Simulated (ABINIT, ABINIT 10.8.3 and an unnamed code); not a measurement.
**KHF2 (I4/mcm): one GW calculation in two programs**

At matched settings, how closely do two programs agree for KHF2 (I4/mcm)?

Program: ABINIT 10.8.3 and the unnamed code. Level of theory: PBEsol and many-body steps on it, plane waves. Results are calculated unless marked as measured.

## (1) Set-up

It takes space group I4/mcm (No. 140, tetragonal). The conventional cell has a = 5.670 Å, b = 5.670 Å, c = 6.810 Å, α = 90.00°, β = 90.00°, γ = 90.00°. Nearest to K lie 8 F at 2.77 Å. H has 2 F at 1.13 Å nearest. Nearest to F lie 1 H at 1.13 Å and 4 K at 2.77 Å. Farther neighbours and most contacts between anions are not listed.

The cell and positions come from the Crystallography Open Database and are kept as given unless a step says otherwise.

## (2) Empty states on the mesh, 2×2×2 mesh, 221 bands

This step: ABINIT 10.8.3; DFT, PBEsol, plane waves, norm-conserving pseudopotentials.

The sums over transitions need many empty states on a uniform mesh; this step solves for them.

File run.abi:

```
acell 3*1.0 Angstrom
rprim 
  -2.835000000000 2.835000000000 3.405000000000
  2.835000000000 -2.835000000000 3.405000000000
  2.835000000000 2.835000000000 -3.405000000000
ntypat 3
znucl 19 1 9
natom 8
typat 1 1 2 2 3 3 3 3
xred 
  0.250000000000 0.250000000000 -0.000000000000
  0.750000000000 0.750000000000 -0.000000000000
  0.500000000000 -0.000000000000 0.500000000000
  0.000000000000 0.500000000000 0.500000000000
  0.640800000000 0.140800000000 0.781600000000
  0.140800000000 0.359200000000 0.500000000000
  0.359200000000 0.859200000000 0.218400000000
  0.859200000000 0.640800000000 0.500000000000
pp_dirpath "pseudos"
pseudos "K.upf, H.upf, F.upf"
ecut 36
ngkpt 2 2 2
nshiftk 1
shiftk 0 0 0
kptopt 1
chksymbreak 0
iscf -2
irdden 1
istwfk *1
nband 221
nbdbuf 20
tolwfr 1e-09
nstep 60
prtvol 0
indata_prefix "in"
outdata_prefix "out"
tmpdata_prefix "tmp"
```

Run with:

```sh
OMP_NUM_THREADS=1 mpirun -n 4 abinit run.abi > log
```

Numbers of over 12 decimals in the logs are rounded to 6 here.

What it wrote:

```text
.Version 10.8.3 of ABINIT. v10.8.2 released Aug 2026.

 Symmetries : space group I4/m c m (#140); Bravais tI (body-center tetrag.)
[... echo of the input left out ...]
== DATASET  1 ==================================================================
-   mpi_nproc: 4, omp_nthreads: 1 (-1 if OMP is not activated)

--- !DatasetInfo
iteration_state: {dtset: 1, }
dimensions: {natom: 8, nkpt: 4, mband: 221, nsppol: 1, nspinor: 1, nspden: 1, mpw: 7677, }
cutoff_energies: {ecut:  36.0, pawecutdg:  -1.0, }
[...]
2.86027    2.86292    2.86292    2.89376    2.91581    2.93817    2.93914    2.95599
   2.96262    2.96263    2.96346    2.96397    2.96397    2.98585    2.98804    2.99295
   2.99295    3.02900    3.03538    3.03707    3.07043
 prteigrs : prtvol=0 or 1, do not print more k-points.

== END DATASET(S) ==============================================================
================================================================================

 -outvars: echo values of variables after computation  --------
            nband         221
             nkpt           4
          spgroup         140
 [... the other variables as echoed above ...]

 Calculation completed.
```

Elapsed: 86 s, on 4 MPI ranks of Intel Xeon Platinum 8488C (Sapphire Rapids), shared host; peak memory 0.53 GiB; 5.7 min of CPU time.

Numbers from this step:

| Quantity | Value |
| --- | --- |
| gap | 7.017 eV |
| k of the valence top | 0.5, 0.5, 0.5 |
| k of the conduction bottom | 0, 0, 0 |
| least direct gap | 7.072 eV |
| k points computed | 4 |
| lowest point of the top converged band, above the valence top | 76.3078 eV |

On this mesh the gap is 7.017 eV.

The density comes from a self-consistent run that is not shown.

## (3) Screening, 2×2×2 mesh, 96 bands, screening to 114.3 eV

The RPA dielectric matrix is built and inverted for each q.

This step: RPA screening on PBEsol, plane waves, norm-conserving pseudopotentials.

Edit run.abi of step 2 so:

```diff
@@ -26,10 +26,11 @@
 chksymbreak 0
-iscf -2
-irdden 1
 istwfk *1
-nband 221
-nbdbuf 20
-tolwfr 1e-09
-nstep 60
-prtvol 0
+occopt 1
+irdwfk 1
+optdriver 3
+nband 96
+ecuteps 4.2
+inclvkb 2
+awtr 1
+symchi 1
 indata_prefix "in"
```

What it wrote:

```text
.Version 10.8.3 of ABINIT. v10.8.2 released Aug 2026.

 Symmetries : space group I4/m c m (#140); Bravais tI (body-center tetrag.)
[... echo of the input left out ...]
== DATASET  1 ==================================================================
-   mpi_nproc: 4, omp_nthreads: 1 (-1 if OMP is not activated)

--- !DatasetInfo
iteration_state: {dtset: 1, }
dimensions: {natom: 8, nkpt: 4, mband: 96, nsppol: 1, nspinor: 1, nspden: 1, mpw: 7677, }
cutoff_energies: {ecut:  36.0, pawecutdg:  -1.0, }
electrons: {nelect:   4.80000000E+01, charge:   0.00000000E+00, occopt:   1.00000000E+00, tsmear:   1.00000000E-02, }

 SCREENING: Calculation of the susceptibility and dielectric matrices

 Based on a program developped by R.W. Godby, V. Olevano, G. Onida, and L. Reining.
 Incorporated in ABINIT by V. Olevano, G.-M. Rignanese, and M. Torrent.
.Using double precision arithmetic ; gwpc =  8

[... cell and pseudopotentials left out ...]
--------------------------------------------------------------------------------

 ==== K-mesh for the wavefunctions ====
 Number of points in the irreducible wedge :     4
[... list of points left out ...]
 Together with 16 symmetry operations and time-reversal symmetry
 yields     8 points in the full Brillouin Zone.

 ==== Q-mesh for the screening function ====
 Number of points in the irreducible wedge :     4
[... list of points left out ...]
 Together with 16 symmetry operations and time-reversal symmetry
 yields     8 points in the full Brillouin Zone.

 setmesh: FFT mesh size selected  =    36x   36x   36
          total number of points  =        46656

 vcoul_init : cutoff-mode = AUXILIARY_FUNCTION
 q-points for optical limit:   1
     1)      0.000010    0.000020    0.000030

- screening: taking advantage of time-reversal symmetry
- Maximum band index for partially occupied states nbvw = 24
- Remaining bands to be divided among processors   nbcw = 72
- Number of bands treated by each node ~18

 Number of electrons calculated from density =   48.0000; Expected =   48.0000
 average of density, n =  0.064977
 r_s =    1.5431
 omega_plasma =   24.5887 [eV]

 calculating chi0 at frequencies [eV] :
  1    0.000000E+00    0.000000E+00
  2    0.000000E+00    2.458874E+01

--------------------------------------------------------------------------------
  q-point number  1        q = ( 0.000000, 0.000000, 0.000000) [r.l.u.]
--------------------------------------------------------------------------------
[... chi0 elements left out ...]
 For q-point:  0.000010 0.000020 0.000030
  dielectric constant =   1.8414
  dielectric constant without local fields =   1.9948

  Average fulfillment of the sum rule on Im[epsilon] for q-point    1 :     39.22  [%]
[... wings left out ...]
  q-point number  2        q = ( 0.500000, 0.000000, 0.000000) [r.l.u.]
--------------------------------------------------------------------------------
[... chi0 elements left out ...]
  Average fulfillment of the sum rule on Im[epsilon] for q-point    2 :     45.25  [%]

 [... 2 further q-points ...]
```

Elapsed: 23 s, on 4 MPI ranks; peak memory 1.1 GiB; 89 s of CPU time.

This step gave:

```yaml
eps_infinity_with_local_fields_on_this_mesh_along_the_program_s_q_direction: 1.841
the_same_without_local_fields: 1.995
plasma_frequency: 24.59 eV
plane_waves_in_the_screening_matrix: 305
```

Local fields lower ε∞ by 8 %. On a Γ-centred mesh this coarse the value itself is usually too large, while a short band sum pulls it down.

## (4) ABINIT, norm-conserving, Godby-Needs plasmon pole

The self-energy is evaluated for the states that the input lists, and the levels follow from it, in one-shot runs by the linearised quasiparticle equation.

This step: G0W0 on PBEsol, plane waves, norm-conserving pseudopotentials.

Edit run.abi of step 3 so:

```diff
@@ -29,8 +29,17 @@
 irdwfk 1
-optdriver 3
+optdriver 4
 nband 96
+gwcalctyp 0
+ecutsigx 36
+symsigma 1
+nkptgw 2
+kptgw 
+  0.5000000000 0.5000000000 0.5000000000
+  0.0000000000 0.0000000000 0.0000000000
+bdgw 
+  22 26
+  22 26
 ecuteps 4.2
-inclvkb 2
-awtr 1
-symchi 1
+irdscr 1
+ppmodel 1
 indata_prefix "in"
```

What it wrote:

```text
.Version 10.8.3 of ABINIT. v10.8.2 released Aug 2026.

 Symmetries : space group I4/m c m (#140); Bravais tI (body-center tetrag.)
[... echo of the input left out ...]
== DATASET  1 ==================================================================
-   mpi_nproc: 4, omp_nthreads: 1 (-1 if OMP is not activated)

--- !DatasetInfo
iteration_state: {dtset: 1, }
dimensions: {natom: 8, nkpt: 4, mband: 96, nsppol: 1, nspinor: 1, nspden: 1, mpw: 7677, }
cutoff_energies: {ecut:  36.0, pawecutdg:  -1.0, }
electrons: {nelect:   4.80000000E+01, charge:   0.00000000E+00, occopt:   1.00000000E+00, tsmear:   1.00000000E-02, }

 SIGMA: Calculation of the GW corrections

 Based on a program developped by R.W. Godby, V. Olevano, G. Onida, and L. Reining.
 Incorporated in ABINIT by V. Olevano, G.-M. Rignanese, and M. Torrent.
.Using double precision arithmetic ; gwpc =  8

[... cell and pseudopotentials left out ...]
--------------------------------------------------------------------------------

 ==== K-mesh for the wavefunctions ====
 Number of points in the irreducible wedge :     4
[... list of points left out ...]
 Together with 16 symmetry operations and time-reversal symmetry
 yields     8 points in the full Brillouin Zone.

 ==== Q-mesh for screening function ====
 Number of points in the irreducible wedge :     4
[... list of points left out ...]
 Together with 16 symmetry operations and time-reversal symmetry
 yields     8 points in the full Brillouin Zone.

 vcoul_init : cutoff-mode = AUXILIARY_FUNCTION
 q-points for optical limit:   1
     1)      0.000010    0.000020    0.000030
 setmesh: FFT mesh size selected  =    60x   60x   60
          total number of points  =       216000

 Number of electrons calculated from density =   48.0000; Expected =   48.0000
 average of density, n =  0.064977
 r_s =    1.5431
 omega_plasma =   24.5887 [eV]

 === KS Band Gaps ===
  >>>> For spin  1
   Minimum direct gap =   7.0720 [eV], located at k-point      :   0.0000  0.0000  0.0000
   Fundamental gap    =   7.0173 [eV], Top of valence bands at :   0.5000  0.5000  0.5000
                                       Bottom of conduction at :   0.0000  0.0000  0.0000
 SIGMA fundamental parameters:
 PLASMON POLE MODEL  1
 number of plane-waves for SigmaX                 7677
 number of plane-waves for SigmaC and W            305
 number of plane-waves for wavefunctions          7677
 number of bands                                    96
 number of independent spin polarizations            1
 number of spinorial components                      1
 number of k-points in IBZ                           4
 number of q-points in IBZ                           4
 number of symmetry operations                      16
 number of k-points in BZ                            8
 number of q-points in BZ                            8
 number of frequencies for dSigma/dE                 9
 frequency step for dSigma/dE [eV]                0.25
 number of omega for Sigma on real axis              0
 max omega for Sigma on real axis  [eV]           0.00
 zcut for avoiding poles [eV]                     0.10

 EPSILON^-1 parameters (SCR file):
 dimension of the eps^-1 matrix on file            305
 dimension of the eps^-1 matrix used               305
 number of plane-waves for wavefunctions          7677
 number of bands                                    96
 number of q-points in IBZ                           4
 number of frequencies                               2
 number of real frequencies                          1
 number of imag frequencies                          1

 matrix elements of self-energy operator (all in [eV])

 Perturbative Calculation

--- !SelfEnergy_ee
iteration_state: {dtset: 1, }
kpoint     : [   0.500,    0.500,    0.500, ]
spin       : 1
KS_gap     :    9.533
QP_gap     :   14.129
Delta_QP_KS:    4.596
data: !SigmaeeData |
     Band     E0 <VxcDFT>   SigX SigC(E0)      Z dSigC/dE  Sig(E)    E-E0       E
       22  -1.662 -22.718 -29.585   4.471   0.833  -0.200 -24.715  -1.997  -3.659
       23  -1.662 -22.718 -29.585   4.471   0.833  -0.200 -24.715  -1.997  -3.659
       24  -1.443 -22.344 -29.830   4.844   0.827  -0.209 -24.529  -2.185  -3.628
       25   8.090  -9.278  -4.422  -2.202   0.908  -0.101  -6.867   2.411  10.501
       26   8.690 -11.234  -6.628  -1.965   0.896  -0.116  -8.867   2.367  11.057

--- !SelfEnergy_ee
iteration_state: {dtset: 1, }
kpoint     : [   0.000,    0.000,    0.000, ]
spin       : 1
KS_gap     :    7.072
QP_gap     :   11.007
Delta_QP_KS:    3.935
data: !SigmaeeData |
     Band     E0 <VxcDFT>   SigX SigC(E0)      Z dSigC/dE  Sig(E)    E-E0       E
       22  -1.608 -22.775 -29.709   4.524   0.833  -0.201 -24.782  -2.007  -3.615
       23  -1.608 -22.775 -29.709   4.524   0.833  -0.201 -24.782  -2.007  -3.615
       24  -1.498 -22.194 -29.667   4.822   0.828  -0.208 -24.389  -2.195  -3.692
       25   5.574  -8.571  -4.337  -2.320   0.910  -0.099  -6.830   1.741   7.315
       26   8.373 -10.112  -4.589  -2.302   0.906  -0.104  -7.195   2.918  11.290

== END DATASET(S) ==============================================================
================================================================================

 -outvars: echo values of variables after computation  --------
           etotal      0.0000000000E+00
            nband          96
             nkpt           4
          spgroup         140
 [... the other variables as echoed above ...]

 Calculation completed.
```

Elapsed: 8.3 s, on 4 MPI ranks; peak memory 0.83 GiB.

Numbers from this step:

| Quantity | Value |
| --- | --- |
| G0W0 gap on the points computed | 10.93 eV |
| starting gap on the mesh | 7.017 eV |
| k of the valence top | 0, 0, 0 |
| k of the conduction bottom | 0, 0, 0 |
| Z at the valence top | 0.833 |
| Z at the conduction bottom | 0.91 |
| least direct G0W0 gap on the computed points | 10.93 eV |

The gap on the mesh goes from 7.02 eV to 10.93 eV, a correction of +3.91 eV.

## (5) Screening, 2×2×2 mesh, 96 bands, screening to 114.3 eV

This step: RPA screening on PBEsol, plane waves, norm-conserving pseudopotentials.

Edit run.abi of step 4 so:

```diff
@@ -29,17 +29,14 @@
 irdwfk 1
-optdriver 4
+optdriver 3
 nband 96
-gwcalctyp 0
-ecutsigx 36
-symsigma 1
-nkptgw 2
-kptgw 
-  0.5000000000 0.5000000000 0.5000000000
-  0.0000000000 0.0000000000 0.0000000000
-bdgw 
-  22 26
-  22 26
 ecuteps 4.2
-irdscr 1
-ppmodel 1
+inclvkb 2
+awtr 1
+symchi 1
+gwcalctyp 2
+nfreqre 16
+freqremax 40 eV
+nfreqim 8
+spmeth 1
+nomegasf 120
 indata_prefix "in"
```

What it wrote:

```text
.Version 10.8.3 of ABINIT. v10.8.2 released Aug 2026.

 Symmetries : space group I4/m c m (#140); Bravais tI (body-center tetrag.)
[... echo of the input left out ...]
== DATASET  1 ==================================================================
-   mpi_nproc: 4, omp_nthreads: 1 (-1 if OMP is not activated)

--- !DatasetInfo
iteration_state: {dtset: 1, }
dimensions: {natom: 8, nkpt: 4, mband: 96, nsppol: 1, nspinor: 1, nspden: 1, mpw: 7677, }
cutoff_energies: {ecut:  36.0, pawecutdg:  -1.0, }
electrons: {nelect:   4.80000000E+01, charge:   0.00000000E+00, occopt:   1.00000000E+00, tsmear:   1.00000000E-02, }

 SCREENING: Calculation of the susceptibility and dielectric matrices

 Based on a program developped by R.W. Godby, V. Olevano, G. Onida, and L. Reining.
 Incorporated in ABINIT by V. Olevano, G.-M. Rignanese, and M. Torrent.
.Using double precision arithmetic ; gwpc =  8

[... cell and pseudopotentials left out ...]
--------------------------------------------------------------------------------

 ==== K-mesh for the wavefunctions ====
 Number of points in the irreducible wedge :     4
[... list of points left out ...]
 Together with 16 symmetry operations and time-reversal symmetry
 yields     8 points in the full Brillouin Zone.

 ==== Q-mesh for the screening function ====
 Number of points in the irreducible wedge :     4
[... list of points left out ...]
 Together with 16 symmetry operations and time-reversal symmetry
 yields     8 points in the full Brillouin Zone.

 setmesh: FFT mesh size selected  =    36x   36x   36
          total number of points  =        46656

 vcoul_init : cutoff-mode = AUXILIARY_FUNCTION
 q-points for optical limit:   1
     1)      0.000010    0.000020    0.000030

- screening: taking advantage of time-reversal symmetry
- Maximum band index for partially occupied states nbvw = 24
- Remaining bands to be divided among processors   nbcw = 72
- Number of bands treated by each node ~18

 Number of electrons calculated from density =   48.0000; Expected =   48.0000
 average of density, n =  0.064977
 r_s =    1.5431
 omega_plasma =   24.5887 [eV]

 calculating chi0 at frequencies [eV] :
  1    0.000000E+00    0.000000E+00
  2    2.666667E+00    0.000000E+00
  3    5.333333E+00    0.000000E+00
[...]
23    0.000000E+00    6.262325E+01
 24    0.000000E+00    8.817421E+01

--------------------------------------------------------------------------------
  q-point number  1        q = ( 0.000000, 0.000000, 0.000000) [r.l.u.]
--------------------------------------------------------------------------------
[... chi0 elements left out ...]
  [... further frequencies ...]

 No. of calculated frequencies >  15, stop printing
 For q-point:  0.000010 0.000020 0.000030
  dielectric constant =   1.8418
  dielectric constant without local fields =   1.9953

  Average fulfillment of the sum rule on Im[epsilon] for q-point    1 :     39.22  [%]
[... wings left out ...]
  q-point number  2        q = ( 0.500000, 0.000000, 0.000000) [r.l.u.]
--------------------------------------------------------------------------------
[... chi0 elements left out ...]
  [... further frequencies ...]

 No. of calculated frequencies >  15, stop printing
  Average fulfillment of the sum rule on Im[epsilon] for q-point    2 :     45.25  [%]

 [... 2 further q-points ...]
```

Elapsed: 26 s, on 4 MPI ranks; peak memory 1.7 GiB; 1.7 min of CPU time.

Numbers from this step:

```yaml
eps_infinity_with_local_fields_on_this_mesh_along_the_program_s_q_direction: 1.842
the_same_without_local_fields: 1.995
plasma_frequency: 24.59 eV
plane_waves_in_the_screening_matrix: 305
```

(Continued in part 2 of 2.)

[Paths, hosts, dates, memory and timing lines, banners, echoed tables and standing remarks are left out of the program output.]

[Logs are printed without paths, hosts, clocks, repeated set-up lines and the standing remarks that a program may print on its own settings, such as how far it seeks lower states.]

[Runs of the session that timed out or met a known fault of the program may be left out.]

[Hosts, paths, dates, database ids (printed as entryN), source tags and the programs' standing remarks are cut or masked in the printed files.]

[G0W0 gaps are taken among the corrected bands and points alone; a level outside them can change the order at an edge.]

[Where the unnamed code stands beside ABINIT at settings called matched, ABINIT's density can come from a denser mesh and the files from another edition; pairs whose starting gaps differed by over 0.03 eV were left out, so agreement reads better than it is.]
